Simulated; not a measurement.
# Collinear magnetic orders of MnS

Aim: find out whether MnS carries moments, and which collinear order costs least.

Main program and level: unnamed code; PBE with U = 4 eV on Mn d; plane-wave spin-polarised DFT, collinear, default PAW files, self-consistent single point.

The database entry behind the starting cell differs from later determinations by our own check (an axis about 0.2 % short against later determinations), so it need not match the best structure at ambient conditions.

### Step 1. Set-up

It takes space group Fm-3m (No. 225, cubic). The conventional cell has a = 5.209 Å, b = 5.209 Å, c = 5.209 Å, α = 90.00°, β = 90.00°, γ = 90.00°. Mn has 6 S at 2.60 Å nearest. S has 6 Mn at 2.60 Å nearest. Farther neighbours and most contacts between anions are not listed.

As a file:

```cif
data_structure
_symmetry_space_group_name_H-M 'P 1'
_symmetry_Int_Tables_number 1
_cell_length_a 3.6833
_cell_length_b 3.6833
_cell_length_c 3.6833
_cell_angle_alpha 60.000
_cell_angle_beta 60.000
_cell_angle_gamma 60.000
_cell_volume 35.33
loop_
_atom_site_label
_atom_site_type_symbol
_atom_site_fract_x
_atom_site_fract_y
_atom_site_fract_z
_atom_site_occupancy
Mn1 Mn 0.00000 0.00000 0.00000 1
S2 S 0.50000 0.50000 0.50000 1
```

### Step 2. Run 1 (ferro +)

The first start has every moment pointing the same way.

input.yaml

```yaml
crystal:
  lattice:
    - [0.0, 2.6045, 2.6045]
    - [2.6045, 0.0, 2.6045]
    - [2.6045, 2.6045, 0.0]
  atoms:
    - { symbol: Mn, position: [0.0, 0.0, 0.0], spin: 4.5 }
    - { symbol: S, position: [0.5, 0.5, 0.5] }
magnetization:
  spin_polarized: true
kpoints:
  mp_grid: { grid: [10, 10, 10] }
hamiltonian:
  xc: pbe
  hubbard: { sites: [{ species: Mn, l: d, u_eff: 4.0 }] }
scf:
  occupations: { method: fermi_dirac, width: 0.1 }
checkpoint:
  write: ground.run
  compress: false
  write_wavefunctions: false
  write_every: 100000
```

Started as:

```
dft run input.yaml --threads 2 --pin off --max-ram 5120MiB --backend cpu --events-out ev --progress --plain --runs-dir out
```

Numbers of over 12 decimals in the logs are rounded to 6 here.

What it wrote:

```text
Mn: projections on atomic orbitals take those of the free atom [Ne] 3s2 3p6 3d5 4s2, of charge +0.00 (hamiltonian.pseudopotentials.projection_atoms); the dataset's partial waves leave at most 9.0e-7 of an orbital's norm unspanned inside its sphere
S: projections on atomic orbitals take those of the free atom [Ne] 3s2 3p4, of charge +0.00 (hamiltonian.pseudopotentials.projection_atoms); the dataset's partial waves leave at most 1.6e-7 of an orbital's norm unspanned inside its sphere
Engine: dft, aarch64-unknown-linux-gnu
Pseudopotentials: kind: paw
Pseudopotential: Mn, paw, valence charge 15, recommended cutoff 420 eV (normal), Mn.paw
Pseudopotential: S, paw, valence charge 6, recommended cutoff 420 eV (normal), S.paw
Functional definition: PBE
  parameter kappa = 0.804
  parameter beta = 0.066725
  exchange = pbe_x(kappa = kappa, mu = beta*pi^2/3)
  correlation = pbe_c(beta = beta)
Crystal: 2 atoms, lattice volume = 35.335 Å³
Basis set: ecut = 420 eV, 701 PW (Γ)
Bands: 17, of which v1, the nominal top of the filled ones, is band 11 counted from 1 (10 counted from 0)
Symmetry: 48 space group operations
Space group: Fm-3m (ITA 225), of the structure as read, at distance tolerance 3.3e-5 Å
Magnetic group: BNS 225.116 (UNI 1618), of the structure as read, at distance tolerance 3.3e-5 Å
k-points: 47 of 1000
Non-local potential: Mn, projectors of the file, l = 0: 3, l = 1: 2, l = 2: 3, l = 3: 1
Non-local potential: S, projectors of the file, l = 0: 2, l = 1: 2, l = 2: 2
PAW form: soft (Blöchl's): semilocal exchange-correlation on the pseudo side does not see the compensation charge
PAW one-centre angular grid: Mn, 590 points (default); XC on 64 Gauss nodes
PAW one-centre angular grid: S, 110 points (default); XC on 64 Gauss nodes
Initial density: superposition of atomic densities (chi_scale 0.1, normalization cell, long waves kept (reshape's long-wave potential 0.00 eV rms))
Starting moments: Σ|m| = 4.5 μB on 1 of 2 sites
Initial wavefunctions: pseudopotential atomic-orbital guess
Functional: x = pbe(κ = 0.804, μ = 0.219515), c = pbe(β = 0.066725)
SCF iter   1: F=—  HF=-4801.043270 eV  |F-HF|=—  |Δ(HF+E_count)|=         —  Δρ=6.26e-2 (↑6.26e-2 ↓2.71e-2)  dr2=1.74e0  dr2_m=2.29e-1  M=4.973 μB ∫|m|=4.973 μB  β_m=1.00  ethr=3.10e-3  ⟨swp⟩=4.4  Hψ=7434  notcnv=0
preconditioner: auto → Kerker (q_TF=auto, 2.502 Å⁻¹)  [metal: Δε(μ)=0.155 eV  Ē_g=10.683 eV  σ=0.100 eV  W_gap=0.33  n_scr=14 (ndim 8)  ℏωp=22.5 eV  f_vac=0.000  D(μ)=0.21/eV (n_scr^D=0)]
spin=Collinear: Kerker preconditioning applied to the charge; magnetization (m = ρ↑ − ρ↓) channel mixes plain (no charge-response kernel on spin).
SCF iter   2: F=—  HF=-4800.939568 eV  |F-HF|=—  |Δ(HF+E_count)|=   1.04e-1  Δρ=2.44e-2 (↑2.44e-2 ↓1.39e-2)  dr2=4.06e-1  dr2_m=1.65e-2  M=4.998 μB ∫|m|=4.998 μB  β_m=1.00  ethr=3.10e-3  ⟨swp⟩=2.4  Hψ=3405  notcnv=0  defer=8
preconditioner: auto → none  [insulator: Δε(μ)=0.591 eV  Ē_g=10.829 eV  σ=0.100 eV  W_gap=0.86  n_scr=14 (ndim 8)  ℏωp=22.5 eV  f_vac=0.000  D(μ)=0.02/eV (n_scr^D=0)  ε∞_Penn≈5.3]
SCF iter   3: F=—  HF=-4800.970158 eV  |F-HF|=—  |Δ(HF+E_count)|=   3.06e-2  Δρ=7.02e-3 (↑7.02e-3 ↓5.65e-3)  dr2=3.84e-2  dr2_m=1.99e-3  M=4.999 μB ∫|m|=4.999 μB  β_m=1.00  ethr=1.93e-3  ⟨swp⟩=2.6  Hψ=2708  notcnv=0  defer=8
SCF iter   4: F=—  HF=-4801.034373 eV  |F-HF|=—  |Δ(HF+E_count)|=   6.42e-2  Δρ=3.97e-3 (↑3.97e-3 ↓2.23e-3)  dr2=4.47e-3  dr2_m=5.62e-4  M=4.999 μB ∫|m|=4.999 μB  β_m=1.00  ethr=1.83e-4  ⟨swp⟩=2.2  Hψ=2987  notcnv=0  defer=8
SCF iter   5: F=—  HF=-4801.068078 eV  |F-HF|=—  |Δ(HF+E_count)|=   3.37e-2  Δρ=6.71e-4 (↑6.01e-4 ↓6.71e-4)  dr2=7.59e-5  dr2_m=1.03e-4  M=5.000 μB ∫|m|=5.000 μB  β_m=0.30  ethr=2.13e-5  ⟨swp⟩=2.0  Hψ=3113  notcnv=0  defer=8
Mixer restart at iter 5: flushing history
spin-set hold released at iteration 5 (site moments contracting): the magnetisation degrees of freedom join the quasi-Newton model from the next iteration; the mixer history was flushed
SCF iter   6: F=—  HF=-4801.080883 eV  |F-HF|=—  |Δ(HF+E_count)|=   1.28e-2  Δρ=5.48e-4 (↑3.36e-4 ↓5.48e-4)  dr2=7.29e-5  dr2_m=4.47e-5  M=5.000 μB ∫|m|=5.000 μB  β_m=0.65  ethr=3.61e-7  ⟨swp⟩=2.1  Hψ=2443  notcnv=0  defer=7
SCF iter   7: F=—  HF=-4801.093421 eV  |F-HF|=—  |Δ(HF+E_count)|=   1.25e-2  Δρ=4.73e-4 (↑4.73e-4 ↓2.10e-4)  dr2=1.39e-4  dr2_m=7.00e-6  M=5.000 μB ∫|m|=5.000 μB  β_m=0.50  ethr=3.47e-7  ⟨swp⟩=2.0  Hψ=2584  notcnv=0  defer=7
SCF iter   8: F=—  HF=-4801.093373 eV  |F-HF|=—  |Δ(HF+E_count)|=   4.77e-5  Δρ=8.16e-5 (↑8.16e-5 ↓6.25e-5)  dr2=1.85e-6  dr2_m=1.02e-6  M=5.000 μB ∫|m|=5.000 μB  β_m=0.49  ethr=3.47e-7  ⟨swp⟩=2.0  Hψ=2500  notcnv=0  defer=7
SCF iter   9: F=—  HF=-4801.093373 eV  |F-HF|=—  |Δ(HF+E_count)|=   1.73e-7  Δρ=3.56e-5 (↑3.56e-5 ↓2.92e-5)  dr2=8.43e-8  dr2_m=3.00e-7  M=5.000 μB ∫|m|=5.000 μB  β_m=0.75  ethr=4.76e-10  ⟨swp⟩=1.4  Hψ=4458  notcnv=0
SCF iter  10: F=-4801.093374 eV  HF=-4801.093374 eV  |F-HF|=1.16e-9  |Δ(HF+E_count)|=   3.45e-7  Δρ=5.26e-6 (↑2.18e-6 ↓5.26e-6)  dr2=6.64e-9  dr2_m=4.30e-9  M=5.000 μB ∫|m|=5.000 μB  ethr=4.01e-10  ⟨swp⟩=3.0  Hψ=3215  notcnv=0
SCF 1 converged in 10 iterations: F = -4801.093374 eV  dr2 = 6.64e-9
  greatest PAW one-centre occupation: 1.003 electrons in one spin orbital (limit 2), on the Mn atom at site 0 (counted from 0), in its partial waves of l = 1
SCF converged after 10 iterations
Magnetization: 4.9997 μB (12.9999 up, 8.0001 down)
Absolute magnetization: 4.9997 μB (∫|ρ↑−ρ↓|, with the PAW one-centre terms)
Spin contamination: 0.0113 ħ² per cell (⟨S²⟩ above its minimum at these occupations)
Per-site moments (μB) at R_I (Å): [(4.501096, 1.074356), (0.114641, 1.074356)]
Free energy (F): -4801.093374 eV
Harris-Foulkes:  -4801.093374 eV  (|F-HF|=1.16e-9)
Internal energy: -4801.093085 eV  (E = F + TS)
E sigma→0 (E₀):  -4801.093229 eV
Entropy (-TS):   -0.000289 eV (-0.145 meV/atom)
Fermi energy:    10.704036 eV
--- Per-component energies (eV) ---
  E_band       = -309.976378
  E_kinetic    = 405.342005
  E_local      = -2451.629993  (includes V_loc(G=0)·N_el)
  E_nonlocal   = 281.861064
  E_hartree    = 1003.708526
  E_xc         = -208.287417
  E_vxc        = -229.553469  (∫ρ·V_xc dr)
  E_hubbard    = 0.552352  (on-site DFT+U / exact-exchange correction)
  E_vhub       = -9.401417  (the Hubbard potential's part of the band-sum identity)
  E_paw        = -1907.525438  (= ΣΔE_a)
  E_vpaw       = -314.012034  (= ΣTr[D̂ρ^β])
  E_aug_tail   = -0.000008  (compensation charges beyond the density's cutoff)
  E_ewald      = -1925.114175
  E_smearing   = -0.000289  (= −TS)
  E_closure    = 0.000000  (closes the sum)
  Σ components = -4801.093374   (vs F -4801.093374, Δ=0.00e0)
Occupation matrices written to <dir>
```

Elapsed: 2.4 s, on 2 threads of Arm Neoverse V2, shared host; peak memory 0.32 GiB; 4 s of CPU time.

Site moment by atom:

```tsv
atom	site moment (μB)
Mn1	4.50
S2	0.11
```

The run ends ferromagnetic, with moments up to 4.50 μB.

### Step 3. Start 2: antiferro q=(0,1/2,1/2) +−

Wavevectors q are in fractions of the reciprocal vectors of the first cell as typed.

Opposed moments come next; the k mesh has the same density, so that energies compare.

The shells start from the occupation matrices of the lowest run so far, in the hope that the orders share one orbital state.

The cell is doubled to 4 atoms to hold this order.

input.yaml

```yaml
crystal:
  lattice:
    - [0.0, 2.6045, 2.6045]
    - [5.209, 0.0, 5.209]
    - [5.209, 2.6045, 2.6045]
  atoms:
    - { symbol: Mn, position: [0.0, 0.0, 0.0], spin: 4.5 }
    - { symbol: Mn, position: [0.0, 0.5, 0.0], spin: -4.5 }
    - { symbol: S, position: [0.5, 0.0, 0.5] }
    - { symbol: S, position: [0.5, 0.5, 0.5] }
magnetization:
  spin_polarized: true
kpoints:
  mp_grid: { grid: [10, 5, 10] }
hamiltonian:
  xc: pbe
  hubbard:
    occupation_matrices:
      a0_more:
        matrix:
          - [0.9917, 0.0, 0.0, 0.0, 0.0]
          - [0.0, 0.9979, 0.0, 0.0, 0.0]
          - [0.0, 0.0, 0.9979, 0.0, 0.0]
          - [0.0, 0.0, 0.0, 0.9917, 0.0]
          - [0.0, 0.0, 0.0, 0.0, 0.9979]
      a0_less:
        matrix:
          - [0.1022, 0.0, 0.0, 0.0, 0.0]
          - [0.0, 0.0239, 0.0, 0.0, 0.0]
          - [0.0, 0.0, 0.0239, 0.0, 0.0]
          - [0.0, 0.0, 0.0, 0.1022, 0.0]
          - [0.0, 0.0, 0.0, 0.0, 0.0239]
    sites:
      - { site: 0, l: d, u_eff: 4.0, starting_ns: [{ spin: up, occupation_matrix: a0_more }, { spin: down, occupation_matrix: a0_less }] }
      - { site: 1, l: d, u_eff: 4.0, starting_ns: [{ spin: up, occupation_matrix: a0_less }, { spin: down, occupation_matrix: a0_more }] }
scf:
  occupations: { method: fermi_dirac, width: 0.1 }
  lower_state_search: "off"
checkpoint:
  write: ground.run
  compress: false
  write_wavefunctions: false
  write_every: 100000
```

What it wrote:

```text
[...]
Crystal: 4 atoms, lattice volume = 70.670 Å³
Basis set: ecut = 420 eV, 1393 PW (Γ)
Bands: 31, of which v1, the nominal top of the filled ones, is band 21 counted from 1 (20 counted from 0)
Symmetry: 16 space group operations
[...]
k-points: 63 of 500
[...]
Starting moments: Σ|m| = 9 μB on 2 of 4 sites
Starting magnetic order: antiferromagnet; a translation exchanges its spin sublattices: spin-degenerate at every k-point
[...]
SCF iter   1: F=—  HF=-9602.263908 eV  |F-HF|=—  |Δ(HF+E_count)|=         —  Δρ=4.82e-2 (↑4.82e-2 ↓4.82e-2)  dr2=3.75e0  dr2_m=3.97e-1  M=0.000 μB ∫|m|=9.471 μB  β_m=1.00  ethr=3.10e-3  ⟨swp⟩=4.1  Hψ=7265  notcnv=0
[...]
spin=Collinear: Resta preconditioning applied to the charge; magnetization (m = ρ↑ − ρ↓) channel mixes plain (no charge-response kernel on spin).
SCF iter   2: F=—  HF=-9601.919908 eV  |F-HF|=—  |Δ(HF+E_count)|=   3.44e-1  Δρ=1.81e-2 (↑1.81e-2 ↓1.81e-2)  dr2=6.23e-1  dr2_m=4.01e-2  M=0.000 μB ∫|m|=9.621 μB  β_m=1.00  ethr=3.10e-3  ⟨swp⟩=2.5  Hψ=4206  notcnv=0  defer=55
[...]
SCF iter  12: F=-9602.229561 eV  HF=-9602.229561 eV  |F-HF|=1.02e-8  |Δ(HF+E_count)|=   1.86e-7  Δρ=2.68e-6 (↑2.68e-6 ↓2.68e-6)  dr2=1.50e-8  dr2_m=2.66e-10  M=0.000 μB ∫|m|=9.708 μB  ethr=2.38e-10  ⟨swp⟩=2.9  Hψ=3824  notcnv=0
SCF 1 converged in 12 iterations: F = -9602.229561 eV  dr2 = 1.50e-8
[...]
SCF converged after 12 iterations
Magnetization: 0.0000 μB (21.0000 up, 21.0000 down)
Absolute magnetization: 9.7085 μB (∫|ρ↑−ρ↓|, with the PAW one-centre terms)
[...]
Per-site moments (μB) at R_I (Å): [(4.477953, 1.074356), (-4.477953, 1.074356), (-0.036341, 1.074356), (0.036341, 1.074356)]
Free energy (F): -9602.229561 eV
[...]
Internal energy: -9602.229307 eV  (E = F + TS)
E sigma→0 (E₀):  -9602.229434 eV
Entropy (-TS):   -0.000254 eV (-0.063 meV/atom)
Fermi energy:    10.711916 eV
[...]
--- Specified on-site occupations, and those of the state reported ---
  electrons in the specified blocks: 10.5064 specified, 10.5179 found
  site 1 (l=d) ↑: largest change of an orbital's occupation 0.0033; electrons 0.2761 specified, 0.2853 found; spectral distance 0.0048
  site 0 (l=d) ↓: largest change of an orbital's occupation 0.0033; electrons 0.2761 specified, 0.2853 found; spectral distance 0.0048
[...]
Occupation matrices written to <dir>
```

The job ended after 4.9 s (2 threads; peak memory 0.51 GiB; 9.1 s of CPU time).

Site moment by atom:

```tsv
atom	site moment (μB)
Mn1	4.48
Mn2	-4.48
S3	-0.04
S4	0.04
```

The run ends antiferromagnetic, with moments up to 4.48 μB, 10.7 meV an atom below the first run in free energy.

### Step 4. Start 3: antiferro q=(0,0,1/2) +−

The density is converged from the given moments; the state reached depends on that start.

To compare like with like, the orbital state of the lowest run so far is carried over.

This order needs a doubled cell of 4 atoms.

This run holds the same structure in another cell (b 7.367 → 3.683 Å, c 6.380 → 7.367 Å, α 30.0 → 60.0°, β 54.7 → 60.0°).

input.yaml

```yaml
crystal:
  lattice:
    - [0.0, 2.6045, 2.6045]
    - [2.6045, 0.0, 2.6045]
    - [5.209, 5.209, 0.0]
  atoms:
    - { symbol: Mn, position: [0.0, 0.0, 0.0], spin: 4.5 }
    - { symbol: Mn, position: [0.0, 0.0, 0.5], spin: -4.5 }
    - { symbol: S, position: [0.5, 0.5, 0.25] }
    - { symbol: S, position: [0.5, 0.5, 0.75] }
magnetization:
  spin_polarized: true
kpoints:
  mp_grid: { grid: [10, 10, 5] }
hamiltonian:
  xc: pbe
  hubbard:
    occupation_matrices:
      a0_more:
        matrix:
          - [0.9911, 0.0, 0.0, 0.0001, 0.0]
          - [0.0, 0.9968, 0.0, 0.0, 0.0]
          - [0.0, 0.0, 0.9978, 0.0, 0.0]
          - [0.0001, 0.0, 0.0, 0.9911, 0.0]
          - [0.0, 0.0, 0.0, 0.0, 0.9968]
      a0_less:
        matrix:
          - [0.1048, 0.0, 0.0, 0.0012, 0.0]
          - [0.0, 0.0263, 0.0, 0.0, 0.0]
          - [0.0, 0.0, 0.0245, 0.0, 0.0]
          - [0.0012, 0.0, 0.0, 0.1034, 0.0]
          - [0.0, 0.0, 0.0, 0.0, 0.0263]
    sites:
      - { site: 0, l: d, u_eff: 4.0, starting_ns: [{ spin: up, occupation_matrix: a0_more }, { spin: down, occupation_matrix: a0_less }] }
      - { site: 1, l: d, u_eff: 4.0, starting_ns: [{ spin: up, occupation_matrix: a0_less }, { spin: down, occupation_matrix: a0_more }] }
scf:
  occupations: { method: fermi_dirac, width: 0.1 }
  lower_state_search: "off"
checkpoint:
  write: ground.run
  compress: false
  write_wavefunctions: false
  write_every: 100000
```

What it wrote:

```text
[...]
Free energy (F): -9602.304866 eV
[...]
Internal energy: -9602.304866 eV  (E = F + TS)
E sigma→0 (E₀):  -9602.304866 eV
Entropy (-TS):   -0.000001 eV (-0.000 meV/atom)
Fermi energy:    10.651387 eV
[...]
--- Specified on-site occupations, and those of the state reported ---
  electrons in the specified blocks: 10.5178 specified, 10.5770 found
[...]
Occupation matrices written to <dir>
[key lines of the parts left out:]
SCF converged after 11 iterations
Magnetization: 0.0000 μB (21.0000 up, 21.0000 down)
```

Run time: 15 s. Hardware: 2 threads; peak memory 0.99 GiB; 28 s of CPU time.

Site moment by atom:

```tsv
atom	site moment (μB)
Mn1	4.42
Mn2	-4.42
S3	0.00
S4	0.00
```

The run ends antiferromagnetic, with moments up to 4.42 μB, 29.5 meV an atom below the first run in free energy.

[end of part 1 of 2]

[Logs and program files are shortened in this print: banners, set-up blocks, solver, clock and traceback lines can be left out without a mark of their own.]

[Logs are printed without paths, hosts, clocks, repeated set-up lines and the standing remarks that a program may print on its own settings, such as how far it seeks lower states.]

[Hosts, paths, dates, database ids (printed as entryN), source tags and the programs' standing remarks are cut or masked in the printed files.]

[Where a cell is said to come from a database of computed structures, the database is the Materials Project.]
